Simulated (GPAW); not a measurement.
# Calculated records

### GaN: optical spectrum from first principles

It takes space group F-43m (No. 216, cubic). Conventional cell: a = 4.507 Å, b = 4.507 Å, c = 4.507 Å, α = 90.00°, β = 90.00°, γ = 90.00°. Ga has 4 N at 1.95 Å nearest. N has 4 Ga at 1.95 Å nearest. Farther neighbours and most contacts between anions are not listed.

```xyz
2
Lattice="0.0000 2.2535 2.2535 2.2535 0.0000 2.2535 2.2535 2.2535 0.0000" Properties=species:S:1:pos:R:3 pbc="T T T"
Ga    0.0000    0.0000    0.0000
N     1.1268    1.1268    1.1268
```

```
method                                                                                           : DFT, PBE, plane-wave PAW (GPAW data sets), scalar-relativistic, RPA, optical limit (and 2 further levels or steps)
program                                                                                          : GPAW 26.7.0
settings of one run                                                                              : response mesh 13×13×13, line width 0.15 eV, local field cutoff 50 eV, cutoff 500 eV, RPA kernel
cost                                                                                             : 3 runs, 18 s in all on 1 thread of Intel Xeon Gold 6455B (Sapphire Rapids), shared host (the runs of this entry)
notes                                                                                            : Excitons and phonon-assisted transitions are missing; PBE gaps are as a rule too small, which pulls the onset down and ε∞ up. Distinct maxima of Im ε, read by a parabola through the highest points, lie at 6.10 eV (7.3), 7.17 eV (7.9), 7.76 eV (6.7) and 9.62 eV (5.6).
electronic dielectric constant ε∞, mean over x, y and z (by symmetry where fewer were run) (RPA) : 5.82
main peak of Im epsilon, first axis                                                              : 7.17 eV
```

At this level (PBE, RPA) GaN has ε∞ = 5.82 and n = 2.44 at 1550 nm, and Im ε peaks at 7.2 eV. On the mesh the gap is 1.71 eV and the least direct gap 1.71 eV.

[Machine, clock and banner lines and Python warnings are left out of the logs.]

[Logs are printed without paths, hosts, clocks, repeated set-up lines and the standing remarks that a program may print on its own settings, such as how far it seeks lower states.]

[Hosts, paths, dates, database ids (printed as entryN), source tags and the programs' standing remarks are cut or masked in the printed files.]
